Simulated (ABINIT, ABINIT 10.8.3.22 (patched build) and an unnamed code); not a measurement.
# KI (Pm-3m): Bethe-Salpeter spectra with ABINIT

Wanted: excitons and ε₂ of KI (Pm-3m), with cost.

Main program and level: ABINIT 10.8.3.22 (patched build) and the unnamed code; LDA and many-body steps on it, plane waves.

This is a report of a sequence of runs, with most program output left out.

### 1. Starting point

It takes space group Pm-3m (No. 221, cubic). Conventional cell: a = 4.291 Å, b = 4.291 Å, c = 4.291 Å, α = 90.00°, β = 90.00°, γ = 90.00°. Nearest to K lie 8 I at 3.72 Å. Nearest to I lie 8 K at 3.72 Å. Farther neighbours and most contacts between anions are not listed.

The cell and positions are those that the Materials Project relaxed with its own functionals (PBE, PBE+U or r2SCAN), kept fixed. This is not the form that KI usually takes at ambient conditions. Spin-orbit coupling is left out unless a step names it.

### 2. Empty states on the mesh, 2×2×2 mesh, 50 bands

This step: ABINIT 10.8.3.22 (patched build); DFT, LDA, plane waves, norm-conserving pseudopotentials.

The sums over transitions need many empty states on a uniform mesh; this step solves for them.

Contents of run.abi:

```
acell 3*1.0 Angstrom
rprim 
  4.291196660000 0.000000000000 0.000000000000
  0.000000000000 4.291196660000 0.000000000000
  0.000000000000 0.000000000000 4.291196660000
ntypat 2
znucl 19 53
natom 2
typat 1 2
xred 
  0.000000000000 0.000000000000 0.000000000000
  0.500000000000 0.500000000000 0.500000000000
pp_dirpath "pseudos"
pseudos "K.upf, I.upf"
ecut 32
ngkpt 2 2 2
nshiftk 1
shiftk 0 0 0
kptopt 1
chksymbreak 0
iscf -2
irdden 1
istwfk *1
nband 50
nbdbuf 4
tolwfr 1e-09
nstep 60
prtvol 0
indata_prefix "in"
outdata_prefix "out"
tmpdata_prefix "tmp"
```

Started as:

```
> abinit run.abi > log
```

Numbers from this step:

```yaml
gap: 2.984 eV
k_of_the_valence_top: 0.5, 0.5, 0
k_of_the_conduction_bottom: 0, 0, 0
least_direct_gap: 3.352 eV
k_points_computed: 4
lowest_point_of_the_top_converged_band_above_the_valence_top: 30.81 eV
```

On this mesh the gap is 2.984 eV.

The density comes from a self-consistent run that is not shown.

### 3. Screening, 2×2×2 mesh, 46 bands, screening to 98 eV

The RPA dielectric matrix is built and inverted for each q.

This step: RPA screening on LDA, plane waves, norm-conserving pseudopotentials.

run.abi: that of step 2 with these lines changed.

```diff
@@ -20,10 +20,11 @@
 chksymbreak 0
-iscf -2
-irdden 1
 istwfk *1
-nband 50
-nbdbuf 4
-tolwfr 1e-09
-nstep 60
-prtvol 0
+occopt 1
+irdwfk 1
+optdriver 3
+nband 46
+ecuteps 3.6
+inclvkb 2
+awtr 1
+symchi 1
 indata_prefix "in"
```

Started as:

```
> abinit run.abi > log
```

This step gave:

- ε∞ with local fields, on this mesh, along the program's q direction: 4.534
- the same without local fields: 5.470
- plasma frequency: 16.71 eV
- plane waves in the screening matrix: 171

Local fields lower ε∞ by 17 %. On a Γ-centred mesh this coarse the value itself is usually too large, while a short band sum pulls it down.

### 4. Self-energy, 2×2×2 mesh, 46 bands, screening to 98 eV

The self-energy is evaluated for the states that the input lists, and the levels follow from it, in one-shot runs by the linearised quasiparticle equation.

This step: G0W0 on LDA, plane waves, norm-conserving pseudopotentials.

run.abi: that of step 3 with these lines changed.

```diff
@@ -23,8 +23,17 @@
 irdwfk 1
-optdriver 3
+optdriver 4
 nband 46
+gwcalctyp 0
+ecutsigx 32
+symsigma 1
+nkptgw 2
+kptgw 
+  0.5000000000 0.5000000000 0.0000000000
+  0.0000000000 0.0000000000 0.0000000000
+bdgw 
+  6 10
+  6 11
 ecuteps 3.6
-inclvkb 2
-awtr 1
-symchi 1
+irdscr 1
+ppmodel 1
 indata_prefix "in"
```

Started as:

```
> abinit run.abi > log
```

This step gave:

```
G0W0 gap on the points computed              : 4.852 eV
starting gap on the mesh                     : 2.984 eV
k of the valence top                         : 0.5, 0.5, 0
k of the conduction bottom                   : 0, 0, 0
least direct G0W0 gap on the computed points : 5.267 eV
```

The gap on the mesh goes from 2.98 eV to 4.85 eV, a correction of +1.87 eV.

The gap opens by 1.868 eV; the next steps shift the empty bands rigidly by 1.868 eV.

### 5. Excitons

Light makes an electron and a hole together. The Bethe-Salpeter equation adds their screened attraction and their exchange, in a window of bands around the gap.

This step: Bethe-Salpeter equation on LDA with a scissors shift, plane waves, norm-conserving pseudopotentials.

run.abi: that of step 4 with these lines changed.

```diff
@@ -23,17 +23,17 @@
 irdwfk 1
-optdriver 4
-nband 46
-gwcalctyp 0
-ecutsigx 32
-symsigma 1
-nkptgw 2
-kptgw 
-  0.5000000000 0.5000000000 0.0000000000
-  0.0000000000 0.0000000000 0.0000000000
-bdgw 
-  6 10
-  6 11
+optdriver 99
+bs_calctype 1
+mbpt_sciss 1.868 eV
+bs_loband 6
+nband 12
+bs_exchange_term 1
+bs_coulomb_term 11
+bs_coupling 0
+bs_algorithm 1
+bs_freq_mesh 0 11 0.1 eV
+zcut 0.15 eV
 ecuteps 3.6
+ecutwfn 16
+inclvkb 2
 irdscr 1
-ppmodel 1
 indata_prefix "in"
```

Started as:

```
> abinit run.abi > log
```

Numbers from this step:

```yaml
direct_gap_of_the_transition_levels: 5.220 eV
transitions_in_the_window: 96
first_strong_exciton_over_a_fiftieth_of_the_strongest_listed: 4.243 eV
lowest_state: 4.243 eV
binding_of_the_lowest_state_below_the_direct_gap: 0.9773 eV
coulomb_term_of_one_mesh_cell: 1.051 eV
```

The binding is 0.93 times the screened Coulomb term of one mesh cell (1.05 eV), so it is not shown settled.

The lowest state lies at 4.243 eV, 0.977 eV under the direct gap.

Lines within 3 meV are set at the lowest of them, and the highest group, which the list may cut short, is left out. Lines of the exciton spectrum (strongest = 100):

```
position (eV)  lines merged  oscillator strength, relative
        4.243             3                            100
        4.625             1                            0.0
        4.642             2                            0.0
        5.752             3                             78
        5.785             3                            0.0
        6.255             3                             15
```

The ε₂ has structure finer than the step of the table below, so its rows give means over 0.5 eV, whole bins alone (the curve runs from 0 to 10.9 eV). Peaks (eV: height): BSE 4.20: 18.1, 5.80: 14.8, 6.50: 13.2, 8.40: 7.80, 9.60: 4.81; no electron-hole interaction 5.20: 10.9, 7.30: 25.8, 9.10: 11.8; Kohn-Sham, no shift 3.40: 10.1, 5.50: 26.9, 7.20: 11.5.

Mean over the three Cartesian directions of q; broadening 0.15 eV; transition window only. Limits: finite bands, cutoff and mesh; no spin-orbit coupling; coarse k mesh; exciton not shown settled in the k mesh. The ε₂ by photon energy; means over each step:

```
photon energy (eV)     BSE  no electron-hole interaction  Kohn-Sham, no shift
               0.5  0.0193                       0.00900               0.0267
               1.0  0.0414                        0.0187               0.0590
               1.5  0.0702                        0.0300                0.107
               2.0   0.113                        0.0442                0.197
               2.5   0.189                        0.0636                0.455
               3.0   0.360                        0.0928                 2.69
               3.5   0.974                         0.143                 5.93
               4.0    7.80                         0.253                 1.17
               4.5    7.54                         0.639                 1.94
               5.0    1.68                          4.82                 7.59
               5.5    6.47                          3.95                 17.8
               6.0    8.46                          1.09                 3.48
               6.5    9.19                          3.15                 3.79
               7.0    2.17                          10.4                 7.12
               7.5    2.37                          15.1                 4.84
               8.0    3.58                          2.57                 1.33
               8.5    4.80                          4.41                 2.29
               9.0    1.20                          8.33                0.496
               9.5    3.21                          2.75                0.191
              10.0    1.13                          1.71                0.118
              10.5   0.253                          1.78               0.0827
```

### 6. Triplet (no exchange term)

run.abi: that of step 5 with these lines changed.

```diff
@@ -27,4 +27,4 @@
 bs_loband 6
-nband 12
-bs_exchange_term 1
+nband 11
+bs_exchange_term 0
 bs_coulomb_term 11
@@ -32,3 +32,3 @@
 bs_algorithm 1
-bs_freq_mesh 0 11 0.1 eV
+bs_freq_mesh 0 9 0.05 eV
 zcut 0.15 eV
```

Started as:

```
> abinit run.abi > log
```

The lowest triplet lies at 4.125 eV; without spin-orbit coupling triplets are dark, so no spectrum is read.

### 7. Beyond Tamm-Dancoff

run.abi: that of step 6 with these lines changed.

```diff
@@ -28,5 +28,5 @@
 nband 11
-bs_exchange_term 0
+bs_exchange_term 1
 bs_coulomb_term 11
-bs_coupling 0
+bs_coupling 1
 bs_algorithm 1
```

Started as:

```
> abinit run.abi > log
```

Numbers from this step:

* direct gap of the transition levels: 5.220 eV
* transitions in the window: 72
* lowest state: 4.24 eV
* binding of the lowest state below the direct gap: 0.9804 eV
* Coulomb term of one mesh cell: 1.051 eV

The binding is 0.93 times the screened Coulomb term of one mesh cell (1.05 eV), so it is not shown settled.

The lowest state lies at 4.240 eV, 0.980 eV under the direct gap.

The ε₂ has structure finer than the step of the table below, so its rows give means over 0.2 eV, whole bins alone (the curve runs from 0 to 9 eV). Peaks (eV: height): BSE 4.25: 18.1, 5.85: 13.1, 6.50: 12.2, 8.30: 3.23; no electron-hole interaction 5.20: 10.8, 7.35: 27.3; Kohn-Sham, no shift 3.35: 11.0, 5.50: 26.8, 7.10: 5.01.

Mean over the three Cartesian directions of q; broadening 0.15 eV; transition window only. Limits: finite bands, cutoff and mesh; no spin-orbit coupling; coarse k mesh; exciton not shown settled in the k mesh. ε₂ against photon energy; means over each step:

| photon energy (eV) | BSE | no electron-hole interaction | Kohn-Sham, no shift |
| --- | --- | --- | --- |
| 0.2 | 0.00653 | 0.00324 | 0.00974 |
| 0.4 | 0.0132 | 0.00654 | 0.0197 |
| 0.6 | 0.0201 | 0.00993 | 0.0304 |
| 0.8 | 0.0275 | 0.0134 | 0.0421 |
| 1.0 | 0.0356 | 0.0171 | 0.0553 |
| 1.2 | 0.0446 | 0.0210 | 0.0707 |
| 1.4 | 0.0548 | 0.0252 | 0.0892 |
| 1.6 | 0.0667 | 0.0299 | 0.112 |
| 1.8 | 0.0808 | 0.0349 | 0.143 |
| 2.0 | 0.0979 | 0.0406 | 0.184 |
| 2.2 | 0.119 | 0.0471 | 0.245 |
| 2.4 | 0.147 | 0.0546 | 0.342 |
| 2.6 | 0.184 | 0.0633 | 0.514 |
| 2.8 | 0.235 | 0.0737 | 0.880 |
| 3.0 | 0.309 | 0.0862 | 1.91 |
| 3.2 | 0.427 | 0.102 | 5.87 |
| 3.4 | 0.629 | 0.122 | 9.17 |
| 3.6 | 1.03 | 0.148 | 3.43 |
| 3.8 | 2.02 | 0.184 | 1.48 |
| 4.0 | 5.46 | 0.236 | 1.03 |
| 4.2 | 15.1 | 0.316 | 0.999 |
| 4.4 | 9.50 | 0.455 | 1.27 |
| 4.6 | 3.16 | 0.730 | 2.16 |
| 4.8 | 1.64 | 1.42 | 5.28 |
| 5.0 | 1.25 | 3.91 | 7.85 |
| 5.2 | 1.33 | 9.57 | 9.35 |
| 5.4 | 2.02 | 5.08 | 22.2 |
| 5.6 | 4.75 | 1.87 | 17.8 |
| 5.8 | 11.5 | 1.12 | 5.81 |
| 6.0 | 7.69 | 0.984 | 2.60 |
| 6.2 | 6.89 | 1.15 | 1.68 |
| 6.4 | 10.4 | 1.74 | 1.70 |
| 6.6 | 8.25 | 3.80 | 2.82 |
| 6.8 | 3.15 | 7.79 | 2.51 |
| 7.0 | 1.51 | 7.79 | 3.65 |
| 7.2 | 1.02 | 17.2 | 3.80 |
| 7.4 | 1.08 | 22.9 | 1.44 |
| 7.6 | 2.03 | 8.42 | 0.732 |
| 7.8 | 1.99 | 3.28 | 0.500 |
| 8.0 | 1.42 | 1.88 | 0.484 |
| 8.2 | 2.60 | 1.58 | 0.835 |
| 8.4 | 2.20 | 2.41 | 1.44 |
| 8.6 | 0.891 | 2.77 | 0.671 |
| 8.8 | 0.577 | 2.90 | 0.297 |

### 8. RPA with local fields (no direct term)

run.abi: that of step 7 with these lines changed.

```diff
@@ -27,8 +27,8 @@
 bs_loband 6
-nband 11
+nband 12
 bs_exchange_term 1
-bs_coulomb_term 11
-bs_coupling 1
-bs_algorithm 1
-bs_freq_mesh 0 9 0.05 eV
+bs_coulomb_term 0
+bs_coupling 0
+bs_algorithm 2
+bs_freq_mesh 0 11 0.1 eV
 zcut 0.15 eV
@@ -38,2 +38,4 @@
 irdscr 1
+bs_haydock_niter 300
+bs_haydock_tol -0.02 0
 indata_prefix "in"
```

Started as:

```
> abinit run.abi > log
```

Numbers from this step:

| Item | Value |
| --- | --- |
| direct gap of the transition levels | 5.220 eV |
| transitions in the window | 96 |

### 9. Dielectric constant by perturbation theory

This step: unnamed code; DFT, LDA, linear response to an electric field, plane waves, PAW.

The response to a uniform field gives ε∞, a yardstick for the screening that GW builds on its mesh.

Contents of input.yaml:

```yaml
crystal:
  lattice:
    - [4.29119666, 0.0, 0.0]
    - [0.0, 4.29119666, 0.0]
    - [0.0, 0.0, 4.29119666]
  atoms:
    - { symbol: K, position: [0.0, 0.0, 0.0] }
    - { symbol: I, position: [0.5, 0.5, 0.5] }
kpoints:
  mp_grid: { grid: [6, 6, 6] }
hamiltonian:
  xc: lda
scf:
  occupations: { method: fixed }
dielectric: {}
```

Started as:

```
> dft run input.yaml --threads 1 --pin off --max-ram 1382MiB --backend cpu --events-out ev --progress --plain --runs-dir out
```

It took 22 s on 1 thread; peak memory 0.47 GiB.

The field response gives a mean ε∞ of 3.35, which the model screening below takes as its input.

### 10. Model screening

This step: ABINIT 10.8.3.22 (patched build); Bethe-Salpeter equation on LDA with a scissors shift, plane waves, norm-conserving pseudopotentials.

run.abi: that of step 8 with these lines changed.

```diff
@@ -29,3 +29,3 @@
 bs_exchange_term 1
-bs_coulomb_term 0
+bs_coulomb_term 21
 bs_coupling 0
@@ -37,3 +37,4 @@
 inclvkb 2
-irdscr 1
+mdf_epsinf 3.35
+irdden 1
 bs_haydock_niter 300
```

Started as:

```
> abinit run.abi > log
```

Numbers from this step:

| Property | Result |
| --- | --- |
| direct gap of the transition levels | 5.220 eV |
| transitions in the window | 96 |
| Coulomb term of one mesh cell | 1.423 eV |

Mean over the three Cartesian directions of q; broadening 0.15 eV; transition window only. Limits: finite bands, cutoff and mesh; no spin-orbit coupling; coarse k mesh; exciton not shown settled in the k mesh. The ε₂ by photon energy; read off at these points:

| photon energy (eV) | BSE | no electron-hole interaction | Kohn-Sham, no shift |
| --- | --- | --- | --- |
| 0.00 | 0 | 0 | 0 |
| 0.30 | 0.0118 | 0.0053 | 0.0156 |
| 0.60 | 0.0242 | 0.0108 | 0.0322 |
| 0.90 | 0.038 | 0.0166 | 0.0512 |
| 1.20 | 0.054 | 0.0229 | 0.0744 |
| 1.50 | 0.0736 | 0.0299 | 0.105 |
| 1.80 | 0.0991 | 0.0379 | 0.148 |
| 2.10 | 0.134 | 0.0473 | 0.218 |
| 2.40 | 0.186 | 0.0587 | 0.348 |
| 2.70 | 0.272 | 0.0731 | 0.657 |
| 2.90 | 0.367 | 0.085 | 1.21 |
| 3.20 | 0.645 | 0.108 | 5.52 |
| 3.50 | 1.49 | 0.141 | 5.75 |
| 3.80 | 6.33 | 0.192 | 1.46 |
| 4.00 | 15.6 | 0.244 | 1.04 |
| 4.10 | 10.1 | 0.279 | 0.992 |
| 4.40 | 2.16 | 0.461 | 1.28 |
| 4.70 | 1.24 | 0.971 | 3.12 |
| 5.00 | 1.49 | 3.61 | 8.07 |
| 5.30 | 3.75 | 8.69 | 14.1 |
| 5.60 | 12.9 | 1.80 | 17.6 |
| 5.90 | 11.4 | 1.02 | 3.73 |
| 6.20 | 13.6 | 1.16 | 2.05 |
| 6.50 | 3.21 | 2.37 | 3.59 |
| 6.80 | 1.44 | 8.57 | 4.31 |
| 7.10 | 1.53 | 9.95 | 9.28 |
| 7.40 | 4.04 | 24.8 | 6.16 |
| 7.70 | 2.66 | 4.86 | 1.61 |
| 8.00 | 10.5 | 2.17 | 1.07 |
| 8.20 | 5.71 | 2.18 | 1.66 |
| 8.50 | 1.58 | 5.89 | 2.57 |
| 8.80 | 1.20 | 4.69 | 0.790 |
| 9.10 | 3.45 | 11.8 | 0.336 |
| 9.30 | 5.89 | 5.10 | 0.239 |
| 9.40 | 4.81 | 3.02 | 0.209 |
| 9.70 | 1.02 | 1.20 | 0.150 |
| 10.00 | 0.424 | 1.31 | 0.116 |
| 10.30 | 0.248 | 3.27 | 0.0933 |
| 10.60 | 0.169 | 1.07 | 0.0772 |
| 10.90 | 0.126 | 0.391 | 0.0652 |

### 11. Empty states on the mesh, 4×4×4 mesh, 22 bands

This step: DFT, LDA, plane waves, norm-conserving pseudopotentials.

Contents of run.abi:

```
acell 3*1.0 Angstrom
rprim 
  4.291196660000 0.000000000000 0.000000000000
  0.000000000000 4.291196660000 0.000000000000
  0.000000000000 0.000000000000 4.291196660000
ntypat 2
znucl 19 53
natom 2
typat 1 2
xred 
  0.000000000000 0.000000000000 0.000000000000
  0.500000000000 0.500000000000 0.500000000000
pp_dirpath "pseudos"
pseudos "K.upf, I.upf"
ecut 32
ngkpt 4 4 4
nshiftk 1
shiftk 0.11 0.21 0.31
kptopt 3
chksymbreak 0
iscf -2
irdden 1
istwfk *1
nband 22
nbdbuf 4
tolwfr 1e-09
nstep 60
prtvol 0
indata_prefix "in"
outdata_prefix "out"
tmpdata_prefix "tmp"
```

Started as:

```
> abinit run.abi > log
```

This step gave:

```
gap                                                           : 3.290 eV
k of the valence top                                          : 0.0275, -0.4475, -0.4225
k of the conduction bottom                                    : 0.0275, 0.0525, 0.0775
least direct gap                                              : 3.627 eV
k points computed                                             : 64
lowest point of the top converged band, above the valence top : 9.658 eV
```

On this mesh the gap is 3.290 eV.

### 12. Denser, shifted k mesh (4×4×4)

This step: Bethe-Salpeter equation on LDA with a scissors shift, plane waves, norm-conserving pseudopotentials.

run.abi: that of step 11 with these lines changed.

```diff
@@ -20,10 +20,23 @@
 chksymbreak 0
-iscf -2
+istwfk *1
+occopt 1
+irdwfk 1
+optdriver 99
+bs_calctype 1
+mbpt_sciss 1.868 eV
+bs_loband 6
+nband 14
+bs_exchange_term 1
+bs_coulomb_term 21
+bs_coupling 0
+bs_algorithm 2
+bs_freq_mesh 0 11 0.1 eV
+zcut 0.15 eV
+ecuteps 3
+ecutwfn 16
+inclvkb 2
+mdf_epsinf 3.35
 irdden 1
-istwfk *1
-nband 22
-nbdbuf 4
-tolwfr 1e-09
-nstep 60
-prtvol 0
+bs_haydock_niter 300
+bs_haydock_tol -0.02 0
 indata_prefix "in"
```

Started as:

```
> abinit run.abi > log
```

This step gave:

* direct gap of the transition levels: 5.495 eV
* transitions in the window: 1152
* Coulomb term of one mesh cell: 0.7117 eV

(Continued in part 2 of 2.)

[Paths, hosts, dates, memory and timing lines, banners, echoed tables and standing remarks are left out of the program output.]

[Logs are printed without paths, hosts, clocks, repeated set-up lines and the standing remarks that a program may print on its own settings, such as how far it seeks lower states.]

[Runs of the session that timed out or met a known fault of the program may be left out.]

[Hosts, paths, dates, database ids (printed as entryN), source tags and the programs' standing remarks are cut or masked in the printed files.]

[G0W0 gaps are taken among the corrected bands and points alone; a level outside them can change the order at an edge.]

[Where the unnamed code stands beside ABINIT at settings called matched, ABINIT's density can come from a denser mesh and the files from another edition; pairs whose starting gaps differed by over 0.03 eV were left out, so agreement reads better than it is.]
